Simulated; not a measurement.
# Bands by layer and vacuum level of bilayer H-MoS2, part 2 of 3

Aim: the bands that angle-resolved photoemission would see on bilayer H-MoS2, and the vacuum level.

From the literature, measured:
- Band energy, upper valence subband at Gamma (VB maximum), binding energy against Fermi level (approximate): 1.3 eV (ARPES; MBE-grown, nominal 1.4 ML, bilayer growth on graphene/Ir(111); 20 K; Mixed-thickness sample (1.4 ML total coverage); relative to the substrate-dependent Fermi level). “Narrow photoluminescence peak of epitaxial MoS2 on graphene/Ir(111)”, 2018, arxiv:1809.01886.
- Band energy, valence band maximum at Gamma relative to Fermi level, bilayer: -1.25 eV (ARPES; CVD bilayer flake transferred onto epitaxial graphene on SiC; 300 K; Referenced to the Fermi level, so depends on doping and band alignment with the graphene/SiC substrate). “Large area molybdenum disulphide- epitaxial graphene vertical Van der Waals heterostructures”, 2016, pmc:4894673.
- Band energy, shift of valence band maximum towards Fermi level from monolayer to bilayer: 0.15 eV (spatially resolved valence-band photoemission (XPEEM); APCVD-grown islands on graphite; 20 K; Difference between two island locations on HOPG, from angle-integrated spectra relative to Fermi level; measurement temperature not shown in the passage). “Inter-Layer Coupling Induced Valence Band Edge Shift in Mono- to Few-Layer MoS2”, 2017, pmc:5233980.

DFT, PBE, plane-wave PAW, default files, scalar-relativistic.

So far, gap on the k-mesh (eV): step 2 (the crystal that the slab is cut from) 0.884.

## 3. Relaxation

System of this step: MoS2. The cell holds 6 atoms: 4 S and 2 Mo. Cell: a = 3.169 Å, b = 3.169 Å, c = 24.292 Å, α = 90.0°, β = 90.0°, γ = 120.0°. It derives from MoS2. How the cell was made: sheets cut from a layered crystal; 2 sheets. Regions: L1, 1 atom (1 S); L2, 1 atom (1 Mo); L3, 1 atom (1 S); rest, 3 atoms (2 S and 1 Mo). Vacuum lies along c.

Levels and vacuum steps follow bond lengths, so the atoms are relaxed first. A dispersion term is on, which sets the spacing of the sheets.

File input.yaml:

```yaml
crystal:
  lattice:
    - [3.169, 0.0, 0.0]
    - [-1.5845, 2.744434505, 0.0]
    - [0.0, 0.0, 24.292296]
  atoms:
    - { symbol: S, position: [0.333333333, 0.666666667, 0.691260143] }
    - { symbol: Mo, position: [0.666666667, 0.333333333, 0.626830333] }
    - { symbol: S, position: [0.333333333, 0.666666667, 0.562400524] }
    - { symbol: S, position: [0.666666667, 0.333333333, 0.437599476] }
    - { symbol: Mo, position: [0.333333333, 0.666666667, 0.373169667] }
    - { symbol: S, position: [0.666666667, 0.333333333, 0.308739857] }
kpoints:
  mp_grid: { grid: [12, 12, 1] }
scf:
  occupations: { method: fermi_dirac, width: 0.02 }
  n_extra_bands: 8
hamiltonian:
  xc: pbe
  pseudopotentials: { kind: paw }
  dispersion: d3bj
output:
  forces: true
  write_potential: true
  volumetric_format: []
relax:
  f_tol: 0.03
  max_steps: 45
  cell: { fix: [c, alpha, beta] }
```

Command:

```sh
> dft run input.yaml --threads 2 --pin off --max-ram 4096MiB --backend cpu --events-out ev --progress --plain --runs-dir out
```

Numbers of over 12 decimals in the logs are rounded to 6 here.

What it wrote:

```text
[...]
Crystal: 6 atoms, lattice volume = 211.273 Å³
Basis set: ecut = 420 eV, 4113 PW (Γ), exchange–correlation on 48×48×360 points (8 copies of the dense FFT grid, shifted against one another)
Bands: 34, of which v1, the nominal top of the filled ones, is band 26 counted from 1 (25 counted from 0)
Symmetry: 12 space group operations
[...]
k-points: 19 of 144
[...]
SCF iter   1: F=—  HF=-13527.786212 eV  |F-HF|=—  |Δ(HF+E_count)|=         —  Δρ=4.18e-3  dr2=7.75e-2  ethr=1.77e-3  ⟨swp⟩=11.7  Hψ=3756  notcnv=0
[...]
SCF iter   8: F=-13527.794113 eV  HF=-13527.794113 eV  |F-HF|=3.87e-8  |Δ(HF+E_count)|=   2.74e-7  Δρ=2.88e-6  dr2=2.59e-8  ethr=1.92e-10  ⟨swp⟩=11.1  Hψ=4883  notcnv=0
SCF 1 converged in 8 iterations: F = -13527.794113 eV  dr2 = 2.59e-8
[...]
relax step   1: F+E_penalty+E_count = -13527.79411273 eV  Δ(F+E_penalty+E_count) = +0.000e0 eV  max|allowed force component| = 6.456e-2 eV/Å  Δτ_max = 0.0000 Å  P = -0.758 GPa  Ω = 211.273 Å³  fix = [c, alpha, beta]  reactions: c -0.508 GPa  (8 SCF iters, dr2 threshold 1.00e-7 eV, accepted)
Crystal: 6 atoms, lattice volume = 206.387 Å³
Basis set: ecut = 420 eV, 4005 PW (Γ), exchange–correlation on 48×48×360 points (8 copies of the dense FFT grid, shifted against one another)
[...]
iter 1 solved again at ethr=6.75e-4 eV; its pass at ethr=3.10e-3 eV (dr2=3.51e-1 eV) is discarded
[...]
SCF iter   9: F=-13527.772818 eV  HF=-13527.772817 eV  |F-HF|=3.27e-8  |Δ(HF+E_count)|=   3.66e-7  Δρ=1.08e-5  dr2=6.79e-8  ethr=1.15e-9  ⟨swp⟩=12.0  Hψ=5426  notcnv=0
SCF 2 converged in 9 iterations: F = -13527.772818 eV  dr2 = 6.79e-8
relax step   2: F+E_penalty+E_count = -13527.77281752 eV  Δ(F+E_penalty+E_count) = +2.130e-2 eV  max|allowed force component| = 2.875e-1 eV/Å  Δτ_max = 0.1758 Å  P = +0.432 GPa  Ω = 206.387 Å³  energy of the carried Pulay correction = +2.829e-4 eV  fix = [c, alpha, beta]  (9 SCF iters, dr2 threshold 6.00e-7 eV, rejected (line search))
Crystal: 6 atoms, lattice volume = 209.264 Å³
Basis set: ecut = 420 eV, 4053 PW (Γ), exchange–correlation on 48×48×360 points (8 copies of the dense FFT grid, shifted against one another)
[...]
SCF iter  14: F=-13527.802396 eV  HF=-13527.802396 eV  |F-HF|=3.27e-11  |Δ(HF+E_count)|=  3.64e-11  Δρ=3.62e-8  dr2=1.48e-12  ethr=1.00e-12  ⟨swp⟩=7.0  Hψ=3054  notcnv=0
SCF 3 converged in 14 iterations: F = -13527.802396 eV  dr2 = 1.48e-12
relax step   3: F+E_penalty+E_count = -13527.80239587 eV  Δ(F+E_penalty+E_count) = -8.283e-3 eV  max|allowed force component| = 5.141e-2 eV/Å  Δτ_max = 0.0378 Å  P = -0.240 GPa  Ω = 209.264 Å³  energy of the carried Pulay correction = +1.155e-4 eV  fix = [c, alpha, beta]  reactions: c -0.330 GPa  (14 SCF iters, accepted)
[...]
relax step   4: F+E_penalty+E_count = -13527.80196187 eV  Δ(F+E_penalty+E_count) = +4.340e-4 eV  max|allowed force component| = 1.360e-1 eV/Å  Δτ_max = 0.0181 Å  P = +0.179 GPa  Ω = 209.138 Å³  energy of the carried Pulay correction = +1.228e-4 eV  fix = [c, alpha, beta]  (7 SCF iters, dr2 threshold 1.65e-7 eV, rejected (line search))
[...]
relax step   5: F+E_penalty+E_count = -13527.80298958 eV  Δ(F+E_penalty+E_count) = -5.937e-4 eV  max|allowed force component| = 1.253e-2 eV/Å  Δτ_max = 0.0087 Å  P = -0.039 GPa  Ω = 208.977 Å³  energy of the carried Pulay correction = +1.321e-4 eV  fix = [c, alpha, beta]  reactions: c -0.079 GPa  (9 SCF iters, accepted)
[...]
SCF iter   6: F=-13527.802854 eV  HF=-13527.802854 eV  |F-HF|=4.55e-11  |Δ(HF+E_count)|=  9.95e-10  Δρ=2.57e-7  dr2=4.53e-11  ethr=1.00e-12  ⟨swp⟩=7.8  Hψ=4255  notcnv=0
SCF 6 converged in 6 iterations: F = -13527.802854 eV  dr2 = 4.53e-11
relax step   6: F+E_penalty+E_count = -13527.80285427 eV  Δ(F+E_penalty+E_count) = +1.353e-4 eV  max|allowed force component| = 1.250e-2 eV/Å  Δτ_max = 0.0000 Å  P = -0.038 GPa  Ω = 208.977 Å³  fix = [c, alpha, beta]  reactions: c -0.079 GPa  stress off target by 1.82e-2 GPa on what of the cell is left free  SCF on the basis re-selected at this cell (its energy is not comparable with the rows above)  (6 SCF iters)
basis re-selected at this cell: Δ(F+E_penalty+E_count) = +1.353e-4 eV, ΔP = +0.000 GPa vs the last step (what re-selecting the basis moved, of the pressure what is left beyond the Pulay correction that the steps carried, after the strain that the cell walked since its last selection, with what the two solves' SCF thresholds leave and, on support functions, any second-order correction that the steps lacked; it is no m [...]
SCF converged after 6 iterations
Free energy (F): -13527.802854 eV
[...]
Internal energy: -13527.802854 eV  (E = F + TS)
E sigma→0 (E₀):  -13527.802854 eV
Fermi energy:    3.435547 eV
[...]
--- Forces (eV/Å), atoms counted from 1 ---
  atom   1  S     -0.00000000    -0.00000000    -0.01250251
  atom   2  Mo    -0.00000000    -0.00000000     0.00713744
  atom   3  S     -0.00000000    -0.00000000    -0.00482217
  atom   4  S      0.00000000     0.00000000     0.00482217
  atom   5  Mo     0.00000000     0.00000000    -0.00713744
  atom   6  S      0.00000000     0.00000000     0.01250251
  max |Σ_I F_I| component: 2.31e-18 eV/Å
--- Stress (GPa, compression-positive) ---
       -0.018176       0.000000      -0.000000
        0.000000      -0.018176      -0.000000
       -0.000000      -0.000000      -0.078616
  P = ⅓ Tr σ = -0.0383 GPa (-0.383 kbar)
--- Band table (eV; the first three rows and the last of 19) ---
  k-point 0: bands = [... 22 lower, 0.9182, 1.0599, 2.0893, 2.8399, 5.1764, 5.1764, 5.1983, 5.1983, ... 4 higher]
  k-point 1: bands = [... 22 lower, 1.0458, 1.4248, 2.0749, 2.6915, 5.0564, 5.0699, 5.1467, 5.2002, ... 4 higher]
  k-point 2: bands = [... 22 lower, 1.0711, 1.4791, 1.9366, 2.2085, 4.5998, 4.8248, 4.9601, 4.9695, ... 4 higher]
  k-point 18: bands = [... 22 lower, 0.2039, 0.2039, 2.2991, 2.3958, 4.1404, 4.1404, 5.0743, 5.6499, ... 4 higher]
--- Relaxed structure (5 steps of the walk, 3 accepted, 1 SCFs on fresh bases) ---
  F+E_penalty+E_count = -13527.80285427 eV   max|allowed force component| = 1.250e-2 eV/Å   (the final SCF, on the basis selected at the relaxed cell)
  cell:  # Å, volume = 208.9767 Å³
    - [3.151732, 0, 0]
    - [-1.575866, 2.729480, 0]
    - [0, 0, 24.292296]
  atoms:
    - { symbol: S, position: [0.333333, 0.666667, 0.689677] }
    - { symbol: Mo, position: [0.666667, 0.333333, 0.625116] }
    - { symbol: S, position: [0.333333, 0.666667, 0.560644] }
    - { symbol: S, position: [0.666667, 0.333333, 0.439356] }
    - { symbol: Mo, position: [0.333333, 0.666667, 0.374884] }
    - { symbol: S, position: [0.666667, 0.333333, 0.310323] }
```

The job ended after 37 s (2 threads of Intel Xeon Platinum 8175M at 2.50GHz (Skylake/Cascade Lake), shared host; peak memory 0.6 GiB).

The steps of the relaxation:

```csv
step,energy less that of the first step (eV),largest force component (eV/Å),pressure (GPa),volume (Å³)
1,0.0000,0.0646,-0.76,211.27
2,0.0213,0.2875,0.43,206.39
3,-0.0083,0.0514,-0.24,209.26
4,-0.0078,0.1360,0.18,209.14
5,-0.0089,0.0125,-0.04,208.98
6*,-0.0087,0.0125,-0.04,208.98
```

Relaxation steps marked * repeat the geometry before them on a plane-wave basis chosen anew for their cell, so energy and pressure can jump there. Relaxation steps 2, 4 were tried and not accepted.

The run keeps the 12 symmetry operations that it works with, so distortions that break them were not tested.

```csv
cell as run,before,after,change
a (Å),3.169,3.152,-0.5 %
b (Å),3.169,3.152,-0.5 %
```

The atoms that moved most (Å, along periodic axes as changes of fractional coordinates times the final cell, across vacuum about the mean position):

```csv
atom,dx,dy,dz,length
S4,0.000,0.000,0.043,0.043
S3,0.000,0.000,-0.043,0.043
Mo2,0.000,0.000,-0.042,0.042
Mo5,0.000,0.000,0.042,0.042
S6,0.000,0.000,0.038,0.038
S1,0.000,0.000,-0.038,0.038
```

The relaxed structure:

```xyz
6
Lattice="3.1517 0.0000 0.0000 -1.5759 2.7295 0.0000 0.0000 0.0000 24.2923" Properties=species:S:1:pos:R:3
S     0.0000    1.8197   16.7538
Mo    1.5759    0.9098   15.1855
S     0.0000    1.8197   13.6193
S     1.5759    0.9098   10.6730
Mo    0.0000    1.8197    9.1068
S     1.5759    0.9098    7.5385
```

This step gave:

```
free energy                                                         : -13527.8029 eV
Fermi energy                                                        : 3.436 eV
symmetry operations                                                 : 12
pressure                                                            : -0.03832 GPa
gap on the k-mesh                                                   : 1.228 eV
ionisation potential, upper face                                    : 5.438 eV
upper vacuum level less the lowest empty level (Kohn–Sham affinity) : 4.211 eV
ionisation potential, lower face                                    : 5.438 eV
```

The relaxation ends with a largest force component of 0.013 eV/Å.

## 4. Bands by layer

This is the main run. States are solved along the surface zone's path and weighed by where they lie along the normal, since photoemission sees the top layers.

File input.yaml:

```yaml
crystal:
  lattice:
    - [3.1517324507, 0.0, 0.0]
    - [-1.5758662253, 2.7294803682, 0.0]
    - [0.0, 0.0, 24.292296]
  atoms:
    - { symbol: S, position: [0.3333333333, 0.6666666667, 0.6896766766] }
    - { symbol: Mo, position: [0.6666666667, 0.3333333333, 0.6251161023] }
    - { symbol: S, position: [0.3333333333, 0.6666666667, 0.5606439289] }
    - { symbol: S, position: [0.6666666667, 0.3333333333, 0.4393560711] }
    - { symbol: Mo, position: [0.3333333333, 0.6666666667, 0.3748838977] }
    - { symbol: S, position: [0.6666666667, 0.3333333333, 0.3103233234] }
kpoints:
  mp_grid: { grid: [12, 12, 1] }
scf:
  occupations: { method: fermi_dirac, width: 0.02 }
  n_extra_bands: 8
hamiltonian:
  xc: pbe
  pseudopotentials: { kind: paw }
output:
  forces: true
  write_potential: true
  volumetric_format: []
  efg: { contact_densities: true }
  dos:
    projected: true
    de: 0.05
    e_range: [-30, 12]
    method: { smearing: { sigma: 0.12, scheme: gaussian } }
  eigenstates:
    kpoints:
      - [0.33333333, 0.33333333, 0.0]
      - [0.31666667, 0.31666667, 0.0]
      - [0.3, 0.3, 0.0]
      - [0.28333333, 0.28333333, 0.0]
      - [0.26666667, 0.26666667, 0.0]
      - [0.25, 0.25, 0.0]
      # [... 40 more points ...]
      - [0.36666667, 0.26666667, 0.0]
      - [0.35, 0.3, 0.0]
    e_range: [-8.0, 6.0]
    unfold:
      supercell_matrix: [[1, 0, 0], [0, 1, 0], [0, 0, 1]]
      layers:
        axis: 3
        edges: [0.144079, 0.405385, 0.451678, 0.548322, 0.594615, 0.855921]
```

What it wrote:

```text
[...]
Crystal: 6 atoms, lattice volume = 208.977 Å³
Basis set: ecut = 420 eV, 4029 PW (Γ), exchange–correlation on 48×48×360 points (8 copies of the dense FFT grid, shifted against one another)
Bands: 34, of which v1, the nominal top of the filled ones, is band 26 counted from 1 (25 counted from 0)
Symmetry: 12 space group operations
[...]
k-points: 19 of 144
[...]
SCF iter   1: F=—  HF=-13525.543607 eV  |F-HF|=—  |Δ(HF+E_count)|=         —  Δρ=4.26e-3  dr2=8.45e-2  ethr=1.77e-3  ⟨swp⟩=11.7  Hψ=3775  notcnv=0  defer=1
[...]
SCF iter   8: F=-13525.551660 eV  HF=-13525.551660 eV  |F-HF|=4.60e-8  |Δ(HF+E_count)|=   2.37e-7  Δρ=3.06e-6  dr2=2.16e-8  ethr=1.92e-10  ⟨swp⟩=17.5  Hψ=5774  notcnv=0
SCF 1 converged in 8 iterations: F = -13525.551660 eV  dr2 = 2.16e-8
[...]
NSCF: frozen V_eff on 48 k-points
SCF converged after 8 iterations
Free energy (F): -13525.551660 eV
[...]
Internal energy: -13525.551660 eV  (E = F + TS)
E sigma→0 (E₀):  -13525.551660 eV
Fermi energy:    3.435534 eV
[...]
--- Forces (eV/Å), atoms counted from 1 ---
  atom   1  S      0.00000000     0.00000000     0.10519486
  atom   2  Mo     0.00000000     0.00000000     0.08565964
  atom   3  S      0.00000000     0.00000000     0.01175393
  atom   4  S     -0.00000000    -0.00000000    -0.01175393
  atom   5  Mo    -0.00000000    -0.00000000    -0.08565964
  atom   6  S     -0.00000000    -0.00000000    -0.10519486
  max |Σ_I F_I| component: 1.39e-17 eV/Å
[...]
atom   1  S  V_zz =    -5.569395   η = 0.0000   by run symmetry: allowed
            electrostatic potential = -1628.171508 V   contact ρ = 19771.219301 e/Å³
  atom   2  Mo V_zz =    -7.373424   η = 0.0000   by run symmetry: allowed
            electrostatic potential = -6342.634648 V   contact ρ = 595254.978355 e/Å³
  atom   3  S  V_zz =    -5.120758   η = 0.0000   by run symmetry: allowed
            electrostatic potential = -1628.167335 V   contact ρ = 19771.438818 e/Å³
  atom   4  S  V_zz =    -5.120758   η = 0.0000   by run symmetry: allowed
            electrostatic potential = -1628.167335 V   contact ρ = 19771.438818 e/Å³
  atom   5  Mo V_zz =    -7.373424   η = 0.0000   by run symmetry: allowed
            electrostatic potential = -6342.634648 V   contact ρ = 595254.978355 e/Å³
  atom   6  S  V_zz =    -5.569395   η = 0.0000   by run symmetry: allowed
            electrostatic potential = -1628.171508 V   contact ρ = 19771.219301 e/Å³
--- Band table (eV; the first three rows and the last of 19) ---
  k-point 0: bands = [... 22 lower, 0.9182, 1.0599, 2.0893, 2.8398, 5.1764, 5.1764, 5.1983, 5.1983, ... 4 higher]
  k-point 1: bands = [... 22 lower, 1.0458, 1.4248, 2.0749, 2.6915, 5.0563, 5.0699, 5.1467, 5.2002, ... 4 higher]
  k-point 2: bands = [... 22 lower, 1.0711, 1.4791, 1.9366, 2.2085, 4.5998, 4.8248, 4.9601, 4.9695, ... 4 higher]
  k-point 18: bands = [... 22 lower, 0.2039, 0.2039, 2.2991, 2.3958, 4.1404, 4.1404, 5.0743, 5.6499, ... 4 higher]
```

The job ended after 15 s (2 threads; peak memory 0.63 GiB).

Numbers from this step:

```yaml
free_energy: -13525.5517 eV
share_of_occupied_states_in_no_projected_shell: 0.0109 of the occupied states in the window
```

A(k,E), total over k along the path and E. Zero: valence-band maximum.

Values in eV⁻¹, 12 rows by 16 columns, each cell a mean:
```
1.4 2.6 4.1 4.3 5.7 5.7 4.3 4.9 6.1 4.5 4.1 4.2 3.7 3.2 1.8 1.3
2.2 1.2 1.4 1.7 1.1 0.3 0.2 0.2 0.4 1.1 0.8 0.4 0.3 0.3 1.1 2.2
0.2 0.1 0.1 0.2 0.1 0.2 0.5 0.3 0.2 0.1 0.1 0.1 0.1 0.1 0.1 0.2
2.2 0.8 0.2 0.2 0.8 1.6 1.5 1.6 1.3 0.2 0.1 0.2 0.2 0.5 1.5 2.2
0.3 1.7 2.5 3.6 3.4 2.0 1.1 1.6 2.4 2.8 2.1 3.5 4.1 2.2 1.0 0.3
0.4 1.6 2.4 1.8 1.2 3.1 5.4 4.3 2.3 3.6 4.6 2.4 1.5 2.7 1.0 0.3
2.4 1.2 2.0 2.1 4.2 4.5 5.0 4.5 4.4 3.0 1.2 1.4 1.6 2.0 2.7 2.4
2.9 4.1 2.5 2.8 3.4 3.1 1.3 2.3 3.5 1.7 2.0 2.4 2.4 2.3 3.4 3.1
4.0 2.9 3.3 4.0 1.6 0.2 0.1 0.1 0.7 3.4 3.4 2.2 2.0 2.1 2.3 3.8
2.5 1.8 2.5 1.4 1.1 0.3 0.1 0.2 0.7 1.3 1.8 2.6 2.7 2.1 1.0 2.5
2.4 3.1 1.8 1.2 1.3 1.7 1.3 1.5 1.6 1.3 1.9 2.1 1.7 2.6 4.0 2.5
0.2 0.1 0.1 0.1 0.1 0.5 1.0 0.8 0.2 0.1 0.1 0.5 1.1 0.6 0.2 0.2
```
Columns: k along the path (Å⁻¹) from 0 to 3.14; rows upwards: E (eV) from -7.10 to 2.36.

A(k,E), top over k along the path and E. Zero: valence-band maximum.

Ten even steps from '0' (0.02 eV⁻¹) to '9' (3.42 eV⁻¹), each cell a mean:
```
222466556897779975223444331112
013323445310000244566544444310
431122221000000001100000000144
000000000000000000000000000000
000000000000000000000000000000
000000000001110000000000000000
420000000110001100000000000134
024310013222222231000001234310
000234552221002223323565200000
000023211124542112355311200000
001210110145554313532211131100
321003335631112473001122223233
000120013359996312320000001100
333421232441114421023322211333
234333334200000143100011122232
343334531000000003442222222233
200012100000000000123222221112
220221121000000001101222110012
125432211211001211221011224531
221000001111111111012211122122
000000000011111000000012100000
000000000000000000000000000000
```
Columns: k along the path (Å⁻¹) from 0 to 3.14; rows upwards: E (eV) from -7.10 to 2.36.

A(k,E), middle over k along the path and E. Zero: valence-band maximum.

Ten even steps from '0' (0.01 eV⁻¹) to '9' (0.92 eV⁻¹), each cell a mean:
```
433223346897779973211211110134
001211233310000244453100011000
000122231000000001100000000000
000000000000000000000000000000
000000000000000000000000000000
000000000024442000000000000000
100000001431012410000000000011
001100024211111142000001222100
000012673220002233322466200000
000157533323332344544211310000
014630100013232113676443464310
885102212221111121013567677688
111120012236664211110000003211
444432232330002321011111123644
555432333100000133210001112365
678877630000000003443332222345
210013100000000000243223333322
420120111000000001114532210024
135433332211011222321134444431
221100013321112342122211133222
000000000134443100000122210000
000000000000000000000000000000
```
Columns: k along the path (Å⁻¹) from 0 to 3.14; rows upwards: E (eV) from -7.10 to 2.36.

Peaks of A(k,E) at the labelled points: for each region the eleven nearest the zero at most, each over 6 % of that point's highest, and the highest may be left out; weight and spread sum the levels within three half widths or 0.3 eV, so near peaks share levels. Peaks of the spectral function, the first 40 of 71 rows:

```csv
point,weight on,E (eV),A (1/eV),weight near the peak,rms spread of levels (eV)
K,total,-4.68,5.294,2,0.076
K,total,-4.54,5.31,2,0.076
K,total,-4.1,8.293,2,0
K,total,-3.42,8.187,2,0
K,total,-2.64,8.022,2,0
K,total,-0.5,5.888,2,0.048
K,total,1.3,8.016,2,0
K,total,2.24,4.202,1,0
K,top,-4.68,1.683,0.626,0.076
K,top,-4.54,1.632,0.626,0.076
K,top,-4.1,2.841,0.689,0
K,top,-3.42,2.542,0.62,0
K,top,-2.64,2.41,0.6,0
K,top,-0.48,2.565,0.873,0.048
K,top,1.3,3.451,0.862,0
K,top,2.24,1.46,0.344,0
K,middle,-5.18,0.927,0.228,0
K,middle,-4.68,0.475,0.159,0.076
K,middle,-4.54,0.437,0.159,0.076
K,middle,-4.1,1.7,0.421,0
K,middle,-3.42,0.882,0.211,0
K,middle,-2.64,1.781,0.448,0
K,middle,-0.52,0.253,0.078,0.047
K,middle,2.24,0.824,0.203,0
Γ,total,-6.5,4.038,1,0
Γ,total,-5.92,4.079,1,0
Γ,total,-3.06,16.77,5,0.063
Γ,total,-1.92,16.26,5,0.064
Γ,total,-0.74,4.141,1,0
Γ,total,0,4.097,1,0
Γ,total,2.36,17.35,8,0.126
Γ,top,-6.5,1.342,0.331,0
Γ,top,-5.92,1.621,0.399,0
Γ,top,-3.06,6.674,1.895,0.056
Γ,top,-1.92,5.758,1.776,0.064
Γ,top,-0.74,1.615,0.393,0
Γ,top,0,1.076,0.259,0
Γ,top,2.36,5.628,2.655,0.123
Γ,middle,-6.5,0.888,0.223,0
Γ,middle,-5.92,0.456,0.11,0
```

(Part 2 of 3 ends here.)

[Logs are printed without paths, hosts, clocks, repeated set-up lines and the standing remarks that a program may print on its own settings, such as how far it seeks lower states.]

[Hosts, paths, dates, database ids (printed as entryN), source tags and the programs' standing remarks are cut or masked in the printed files.]

[Maps of the electrostatic potential energy from the program leave out the sawtooth potential of an applied field or a dipole correction, so their vacuum need not be flat; work functions include it.]
